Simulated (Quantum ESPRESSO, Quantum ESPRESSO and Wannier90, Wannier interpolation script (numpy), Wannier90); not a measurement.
## TiSi2: spin Hall conductivity from Wannier functions

Wanted: a Wannier model of TiSi2 with spin–orbit coupling and its spin Hall conductivity.

Main program and level: Quantum ESPRESSO and Wannier90; PBE, plane waves, spinors with spin–orbit coupling; Wannier interpolation.

The database entry behind the starting cell is an old determination (1939), so it need not match the best structure at ambient conditions.

## (1) Starting point

Symmetry: Fddd, No. 70, orthorhombic system. The conventional cell has a = 4.773 Å, b = 8.236 Å, c = 8.523 Å, α = 90.00°, β = 90.00°, γ = 90.00°. Nearest to Ti lie 10 Si at 2.54 to 2.75 Å. Nearest to Si lie 5 Ti at 2.54 to 2.75 Å and 5 Si at 2.54 to 2.75 Å. Farther neighbours are not listed.

The cell is taken from the Crystallography Open Database. 

## (2) SCF on spinors

Without spin–orbit coupling the spin Hall conductivity of a non-magnetic crystal vanishes, so the run uses two-component states. It also sets the energy scale for the windows of the Wannier step.

Input file scf.in:

```
&control
  calculation = 'scf', prefix = 'w', outdir = './tmp', pseudo_dir = './pseudo'
/
&system
  ibrav = 0, nat = 6, ntyp = 2
  ecutwfc = 63
  occupations = 'smearing', smearing = 'fd', degauss = 0.003675
  nbnd = 87
  noncolin = .true., lspinorb = .true.
/
&electrons
  conv_thr = 1e-09, mixing_beta = 0.4, mixing_mode = 'plain', electron_maxstep = 100
/
CELL_PARAMETERS angstrom
 0.00000000 4.11800000 4.26150000
 2.38650000 0.00000000 4.26150000
 2.38650000 4.11800000 0.00000000
ATOMIC_SPECIES
 Ti 1.0 Ti.upf
 Si 1.0 Si.upf
ATOMIC_POSITIONS crystal
 Ti 0.75000000 0.75000000 0.75000000
 Ti 0.50000000 0.50000000 0.50000000
 Si 0.08300000 0.41700000 0.08300000
 Si 0.41700000 0.08300000 0.41700000
 Si 0.16700000 0.83300000 0.16700000
 Si 0.83300000 0.16700000 0.83300000
K_POINTS automatic
 5 5 5 0 0 0
```

Run with:

```
$ OMP_NUM_THREADS=1 mpirun -n 4 pw.x -nk 4 -in scf.in > scf.out
```

Output:

```text
[excerpt: banner, timings and solver notes left out]
Program PWSCF v.7.5 starts
     bravais-lattice index     =            0
     lattice parameter (alat)  =      11.1986  a.u.
     unit-cell volume          =     565.2452 (a.u.)^3
     number of atoms/cell      =            6
     number of atomic types    =            2
     number of electrons       =        40.00
     number of Kohn-Sham states=           87
     kinetic-energy cutoff     =      63.0000  Ry
     charge density cutoff     =     252.0000  Ry
     scf convergence threshold =      1.0E-09
     mixing beta               =       0.4000
     number of iterations used =            8  plain     mixing
     Exchange-correlation= PBE
                           (   1   4   3   4   0   0   0)
     Non magnetic calculation with spin-orbit
     celldm(1)=  11.198649  celldm(2)=   0.000000  celldm(3)=   0.000000
     celldm(4)=   0.000000  celldm(5)=   0.000000  celldm(6)=   0.000000
     crystal axes: (cart. coord. in units of alat)
               a(1) = (   0.000000   0.694896   0.719111 )
               a(2) = (   0.402712   0.000000   0.719111 )
               a(3) = (   0.402712   0.694896   0.000000 )
     reciprocal axes: (cart. coord. in units 2 pi/alat)
               b(1) = ( -1.241582  0.719533  0.695303 )
               b(2) = (  1.241582 -0.719533  0.695303 )
               b(3) = (  1.241582  0.719533 -0.695303 )
     PseudoPot. # 1 for Ti read from file:
     ./pseudo/Ti.upf
     Pseudo is Norm-conserving + core correction, Zval = 12.0
     Generated using ONCVPSP code by D. R. Hamann
     PseudoPot. # 2 for Si read from file:
     ./pseudo/Si.upf
     Pseudo is Norm-conserving + core correction, Zval =  4.0
     Generated using ONCVPSP code by D. R. Hamann
     atomic species   valence    mass     pseudopotential
     Ti               12.00     1.00000     Ti( 1.00)
     Si                4.00     1.00000     Si( 1.00)
      8 Sym. Ops., with inversion, found ( 4 have fractional translation)
   Cartesian axes
     site n.     atom                  positions (alat units)
         1        Ti     tau(   1) = (   0.6040681   1.0423434   1.0786660  )
         2        Ti     tau(   2) = (   0.4027121   0.6948956   0.7191106  )
         3        Si     tau(   3) = (   0.2013560   0.1153527   0.3595553  )
         4        Si     tau(   4) = (   0.2013560   0.5795429   0.3595553  )
         5        Si     tau(   5) = (   0.4027121   0.2320951   0.7191106  )
         6        Si     tau(   6) = (   0.4027121   1.1576961   0.7191106  )
[... cut ...]
   -19.7143 -19.7143 -19.6903 -19.6903 -19.6407 -19.6407 -19.6389 -19.6389
     1.3730   1.3730   2.8069   2.8069   7.5058   7.5058   7.7022   7.7022
     7.7807   7.7807   8.0740   8.0740   9.2570   9.2570  10.2776  10.2776
    11.0810  11.0810  11.0914  11.0914  11.5569  11.5569  11.6582  11.6582
    12.3278  12.3278  14.0932  14.0932  15.8241  15.8241  15.9283  15.9283
    16.1526  16.1526  16.2016  16.2016  16.2098  16.2098  16.5393  16.5393
    16.6500  16.6500  16.7812  16.7812  17.2134  17.2134  17.2577  17.2577
    18.3235  18.3235  19.6323  19.6323  19.9063  19.9063  20.4468  20.4468
    21.3027  21.3027  23.8244  23.8244  25.2675  25.2675  25.4977  25.4977
    26.1303  26.1303  26.3089  26.3089  26.5491  26.5492  26.7501
          k =-0.2483-0.1439 0.6953 (  4776 PWs)   bands (ev):
   -43.5511 -43.5511 -43.5482 -43.5482 -20.3283 -20.3283 -20.3208 -20.3208
   -19.7157 -19.7157 -19.6861 -19.6861 -19.6550 -19.6550 -19.6285 -19.6285
     2.2736   2.2736   2.3395   2.3395   5.5216   5.5216   6.8603   6.8603
     8.1388   8.1388   9.2923   9.2923  10.2775  10.2775  10.3279  10.3279
    10.8394  10.8394  11.2716  11.2716  11.6362  11.6362  11.6751  11.6751
    13.7604  13.7604  13.8443  13.8443  14.3128  14.3128  15.0936  15.0936
    15.5611  15.5611  15.8308  15.8308  16.2691  16.2691  16.4754  16.4754
    16.9874  16.9874  17.4262  17.4262  17.6964  17.6964  17.7250  17.7250
    19.2153  19.2153  19.6108  19.6108  20.7914  20.7914  21.0376  21.0376
    22.4783  22.4783  22.8724  22.8724  23.7237  23.7237  23.7838  23.7838
    24.0116  24.0116  25.7024  25.7024  26.1618  26.1618  26.2962
     the Fermi energy is    12.6131 ev
!    total energy              =    -271.48078745 Ry
     estimated scf accuracy    <          4.6E-10 Ry
     smearing contrib. (-TS)   =      -0.00153416 Ry
     internal energy E=F+TS    =    -271.47925330 Ry
     The total energy is F=E-TS. E is the sum of the following terms:
     one-electron contribution =     -91.67733586 Ry
     hartree contribution      =      64.41118582 Ry
     xc contribution           =     -47.87255182 Ry
     ewald contribution        =    -196.34055144 Ry
     convergence has been achieved in   9 iterations
     XML data file, charge density, pseudopotentials, collected wavefunctions
     Called by init_run:
     Called by electrons:
     Called by c_bands:
     Called by *egterg:
     Called by h_psi:
                                        0.00s GPU  (     323 calls)
     General routines
     Parallel routines
=------------------------------------------------------------------------------=
   JOB DONE.
=------------------------------------------------------------------------------=
=------------------------------------------------------------------------------=
   JOB DONE.
=------------------------------------------------------------------------------=
```

It took 2.5 min on 4 MPI ranks of Arm Neoverse V1, shared host; 10 min of CPU time.

Numbers from this step:

```yaml
fermi_energy: 12.61 eV
```

The run, held to time reversal, converged; its Fermi energy lies at 12.61 eV on this program's zero.

## (3) Reference path

A path that lies mostly off the mesh serves as the test of the interpolation.

Input file bands.in:

```
&control
  calculation = 'bands', prefix = 'w', outdir = './tmp', pseudo_dir = './pseudo', verbosity = 'low'
/
&system
  ibrav = 0, nat = 6, ntyp = 2
  ecutwfc = 63
  occupations = 'smearing', smearing = 'fd', degauss = 0.003675
  nbnd = 87
  noncolin = .true., lspinorb = .true.
/
&electrons
  conv_thr = 1e-09, mixing_beta = 0.4, mixing_mode = 'plain', electron_maxstep = 100, diago_full_acc = .true.
/
CELL_PARAMETERS angstrom
 0.00000000 4.11800000 4.26150000
 2.38650000 0.00000000 4.26150000
 2.38650000 4.11800000 0.00000000
ATOMIC_SPECIES
 Ti 1.0 Ti.upf
 Si 1.0 Si.upf
ATOMIC_POSITIONS crystal
 Ti 0.75000000 0.75000000 0.75000000
 Ti 0.50000000 0.50000000 0.50000000
 Si 0.08300000 0.41700000 0.08300000
 Si 0.41700000 0.08300000 0.41700000
 Si 0.16700000 0.83300000 0.16700000
 Si 0.83300000 0.16700000 0.83300000
K_POINTS crystal_b
6
 0.00000000 0.00000000 0.00000000 10
 0.50000000 0.00000000 0.50000000 10
 1.00000000 0.50000000 0.50000000 10
 0.50000000 0.50000000 0.00000000 10
 0.00000000 0.00000000 0.00000000 10
 -0.00000000 0.41236738 0.41236738 10
```

Run with:

```
$ OMP_NUM_THREADS=1 mpirun -n 4 pw.x -nk 4 -in bands.in > bands.out
```

Output:

```text
[excerpt: banner, timings and solver notes left out]
[banner, memory and clock lines left out]
     bravais-lattice index     =            0
     lattice parameter (alat)  =      11.1986  a.u.
     unit-cell volume          =     565.2452 (a.u.)^3
     number of atoms/cell      =            6
     number of atomic types    =            2
     number of electrons       =        40.00
     number of Kohn-Sham states=           87
     kinetic-energy cutoff     =      63.0000  Ry
     charge density cutoff     =     252.0000  Ry
     Exchange-correlation= PBE
[...]
11.3100  11.3100  12.2542  12.2542  12.7008  12.7008  12.7752  12.7752
    13.5132  13.5132  13.6908  13.6908  14.5150  14.5150  15.2729  15.2729
    15.6996  15.6996  16.3212  16.3212  16.3653  16.3653  16.3919  16.3919
    16.5391  16.5391  17.7826  17.7826  18.1308  18.1308  18.7157  18.7157
    19.7640  19.7640  20.1028  20.1028  21.0030  21.0030  21.4178  21.4178
    21.7123  21.7123  22.3176  22.3176  23.2731  23.2731  23.3131  23.3131
    23.6054  23.6054  24.8712  24.8712  24.8788  24.8788  25.0579
     XML data file, pseudopotentials, collected wavefunctions
                                        0.00s GPU  (     874 calls)
                                        0.00s GPU  (     874 calls)
```

Wall time 5.3 min (4 MPI ranks); 21 min of CPU time.

## (4) States on the Wannier mesh

This interface needs every point of a uniform mesh, without symmetry, and many empty states for the outer window.

Input file nscf.in:

```
&control
  calculation = 'nscf', prefix = 'w', outdir = './tmp', pseudo_dir = './pseudo', verbosity = 'low'
/
&system
  ibrav = 0, nat = 6, ntyp = 2
  ecutwfc = 63
  occupations = 'smearing', smearing = 'fd', degauss = 0.003675
  nbnd = 154
  noncolin = .true., lspinorb = .true.
  nosym = .true., noinv = .true.
/
&electrons
  conv_thr = 1e-09, mixing_beta = 0.4, mixing_mode = 'plain', electron_maxstep = 100, diago_full_acc = .true.
/
CELL_PARAMETERS angstrom
 0.00000000 4.11800000 4.26150000
 2.38650000 0.00000000 4.26150000
 2.38650000 4.11800000 0.00000000
ATOMIC_SPECIES
 Ti 1.0 Ti.upf
 Si 1.0 Si.upf
ATOMIC_POSITIONS crystal
 Ti 0.75000000 0.75000000 0.75000000
 Ti 0.50000000 0.50000000 0.50000000
 Si 0.08300000 0.41700000 0.08300000
 Si 0.41700000 0.08300000 0.41700000
 Si 0.16700000 0.83300000 0.16700000
 Si 0.83300000 0.16700000 0.83300000
K_POINTS crystal
27
 0.0000000000 0.0000000000 0.0000000000 0.03703704
 0.0000000000 0.0000000000 0.3333333333 0.03703704
 0.0000000000 0.0000000000 0.6666666667 0.03703704
 ... (the rest of the uniform mesh)
```

Run with:

```
$ OMP_NUM_THREADS=1 mpirun -n 4 pw.x -nk 4 -in nscf.in > nscf.out
```

Output:

```text
[excerpt: banner, timings and solver notes left out]
[banner, memory and clock lines left out]
     bravais-lattice index     =            0
     lattice parameter (alat)  =      11.1986  a.u.
     unit-cell volume          =     565.2452 (a.u.)^3
     number of atoms/cell      =            6
     number of atomic types    =            2
     number of electrons       =        40.00
     number of Kohn-Sham states=          154
     kinetic-energy cutoff     =      63.0000  Ry
     charge density cutoff     =     252.0000  Ry
[...]
36.2891  36.2891  36.6830  36.6830  37.0669  37.0669  37.5758  37.5758
    37.9460  37.9460  38.4300  38.4300  39.5421  39.5421  39.8032  39.8032
    40.6006  40.6006  40.9490  40.9490  41.4970  41.4970  42.1255  42.1255
    42.5935  42.5935  43.4096  43.4096  43.9326  43.9326  44.0467  44.0467
    44.4829  44.4829
     the Fermi energy is    12.8468 ev
     (compare with:    12.6131 eV, computed in scf)
     XML data file, pseudopotentials, collected wavefunctions
                                        0.00s GPU  (     314 calls)
                                        0.00s GPU  (     314 calls)
```

The job ended after 4.8 min (4 MPI ranks).

## (5) Overlaps, projections and spin matrices

Overlaps between neighbouring points give spreads and the position operator; the spin matrices serve the spin current.

Input file pw2wan.in:

```
&inputpp
  outdir = './tmp', prefix = 'w', seedname = 'w'
  write_mmn = .true., write_amn = .true., write_spn = .true., spn_formatted = .true.
/
```

Run with:

```
$ OMP_NUM_THREADS=1 mpirun -n 4 pw2wannier90.x -in pw2wan.in > pw2wannier90.out
```

Output:

```text
[excerpt: banner, timings and solver notes left out]
[banner, memory and clock lines left out]
     Reading nscf_save data
     ./tmp/w.save/
     IMPORTANT: XC functional enforced from input :
     Exchange-correlation= PBE
                           (   1   4   3   4   0   0   0)
     Any further DFT definition will be discarded
     Please, verify this is what you really want
     Reading collected, re-writing distributed wavefunctions
      Spin CASE ( non-collinear )
  Wannier mode is: standalone
  -----------------
  *** Reading nnkp
  -----------------
[...]
0.604068    1.042343    1.078666  1  1  1    1.000000
[... cut ...]
  *** Compute  A projections
  Number of local k points =       27
  AMN calculated
  ---------------
  *** Compute  M
  ---------------
  Number of local k points =       27
  MMN calculated
  ------------------
  *** Compute  Spin
  ------------------
  Number of local k points =       27
  SPIN calculated
  *** Orbital terms are not computed
  *** SHC terms are not computed
  ----------------
  *** Write bands
  ----------------
  *** Plot info is not printed
  *** Parity info is not printed
  ------------
  *** Stop pp
  ------------
     Internal routines:
     Internal routines:
```

Run time: 67 s. Hardware: 4 MPI ranks.

## (6) Wannier90

The subspace is chosen for smoothness across the zone with the frozen states kept; with no localisation steps the functions are the projections of the trial orbitals on that subspace.

Input file w.win:

```
num_wann = 68
num_bands = 138
exclude_bands = 1-16
dis_win_max = 42.73
dis_froz_max = 14.61
dis_num_iter = 100
dis_conv_tol = 1e-7
dis_mix_ratio = 0.8
num_iter = 0
conv_tol = 1e-6
conv_window = 4
num_print_cycles = 50
guiding_centres = true
spinors = true
spn_formatted = true
write_u_matrices = true
begin projections
f=0.750000,0.750000,0.750000:s;p;d
f=0.500000,0.500000,0.500000:s;p;d
f=0.083000,0.417000,0.083000:s;p
f=0.417000,0.083000,0.417000:s;p
f=0.167000,0.833000,0.167000:s;p
f=0.833000,0.167000,0.833000:s;p
end projections
begin unit_cell_cart
ang
 0.00000000 4.11800000 4.26150000
 2.38650000 0.00000000 4.26150000
 2.38650000 4.11800000 0.00000000
end unit_cell_cart
begin atoms_frac
Ti 0.75000000 0.75000000 0.75000000
Ti 0.50000000 0.50000000 0.50000000
Si 0.08300000 0.41700000 0.08300000
Si 0.41700000 0.08300000 0.41700000
Si 0.16700000 0.83300000 0.16700000
Si 0.83300000 0.16700000 0.83300000
end atoms_frac
mp_grid = 3 3 3
begin kpoints
 0.0000000000 0.0000000000 0.0000000000
 0.0000000000 0.0000000000 0.3333333333
 0.0000000000 0.0000000000 0.6666666667
 ... (the rest of the uniform mesh)
end kpoints
```

Run with:

```
$ OMP_NUM_THREADS=1 mpirun -n 4 wannier90.x w > wannier90.out
```

Output:

```text
[excerpt: banners, tables of k-points and intermediate centres left out]
                                    SYSTEM
                                    ------
                              Lattice Vectors (Ang)
                    a_1     0.000000   4.118000   4.261500
                    a_2     2.386500   0.000000   4.261500
                    a_3     2.386500   4.118000   0.000000
                   Unit Cell Volume:      83.76069  (Ang^3)
                        Reciprocal-Space Vectors (Ang^-1)
                    b_1    -1.316402   0.762893   0.737203
                    b_2     1.316402  -0.762893   0.737203
                    b_3     1.316402   0.762893  -0.737203
 *----------------------------------------------------------------------------*
 |   Site       Fractional Coordinate          Cartesian Coordinate (Ang)     |
 +----------------------------------------------------------------------------+
 | ti   1   0.75000   0.75000   0.75000   |    3.57975   6.17700   6.39225    |
 | ti   2   0.50000   0.50000   0.50000   |    2.38650   4.11800   4.26150    |
 | si   1   0.08300   0.41700   0.08300   |    1.19325   0.68359   2.13075    |
 | si   2   0.41700   0.08300   0.41700   |    1.19325   3.43441   2.13075    |
 | si   3   0.16700   0.83300   0.16700   |    2.38650   1.37541   4.26150    |
[... cut ...]
  WF centre and spread   50  (  1.193250,  3.634080,  2.130750 )     1.27448037
  WF centre and spread   51  (  1.193250,  3.330737,  2.130750 )     1.37140535
  WF centre and spread   52  (  1.193250,  3.330737,  2.130750 )     1.37140535
  WF centre and spread   53  (  2.386500,  1.374916,  4.261500 )     1.25365367
  WF centre and spread   54  (  2.386500,  1.374916,  4.261500 )     1.25365367
  WF centre and spread   55  (  2.386500,  1.039571,  4.261500 )     1.38416235
  WF centre and spread   56  (  2.386500,  1.039571,  4.261500 )     1.38416235
  WF centre and spread   57  (  2.386500,  1.575080,  4.261500 )     1.27448037
  WF centre and spread   58  (  2.386500,  1.575080,  4.261500 )     1.27448037
  WF centre and spread   59  (  2.386500,  1.271737,  4.261500 )     1.37140535
  WF centre and spread   60  (  2.386500,  1.271737,  4.261500 )     1.37140535
  WF centre and spread   61  (  2.386500,  6.861084,  4.261500 )     1.25365366
  WF centre and spread   62  (  2.386500,  6.861084,  4.261500 )     1.25365366
  WF centre and spread   63  (  2.386500,  7.196429,  4.261500 )     1.38416234
  WF centre and spread   64  (  2.386500,  7.196429,  4.261500 )     1.38416234
  WF centre and spread   65  (  2.386500,  6.660920,  4.261500 )     1.27448036
  WF centre and spread   66  (  2.386500,  6.660920,  4.261500 )     1.27448036
  WF centre and spread   67  (  2.386500,  6.964263,  4.261500 )     1.37140534
  WF centre and spread   68  (  2.386500,  6.964263,  4.261500 )     1.37140534
  Sum of centres and spreads (164.668500,284.142000,294.043500 )   109.39178727
         Spreads (Ang^2)       Omega I      =    57.679357546
        ================       Omega D      =     0.019723776
                               Omega OD     =    51.692706622
    Final Spread (Ang^2)       Omega Total  =   109.391787943
 Writing checkpoint file w.chk... done
 *---------------------------------------------------------------------------*
 |                               PLOTTING                                    |
 *---------------------------------------------------------------------------*
 *===========================================================================*
 *===========================================================================*
 All done: wannier90 exiting
```

Wannier90's subspace iteration was stopped at its cap, which is common practice; the check of the interpolation is the first test of the model.

Numbers from this step:

- gauge-invariant spread: 57.68 Å²
- diagonal spread: 0.01972 Å²
- off-diagonal spread: 51.69 Å²
- total spread: 109.4 Å²

[end of part 1 of 2]

[Logs and program files are shortened in this print: banners, set-up blocks, solver, clock and traceback lines can be left out without a mark of their own.]

[Logs are printed without paths, hosts, clocks, repeated set-up lines and the standing remarks that a program may print on its own settings, such as how far it seeks lower states.]

[Hosts, paths, dates, database ids (printed as entryN), source tags and the programs' standing remarks are cut or masked in the printed files.]

[Where a cell is said to come from a database of computed structures, the database is the Materials Project.]

[Lattice constants of own cells that a recipe calls measured were typed without a cited source.]
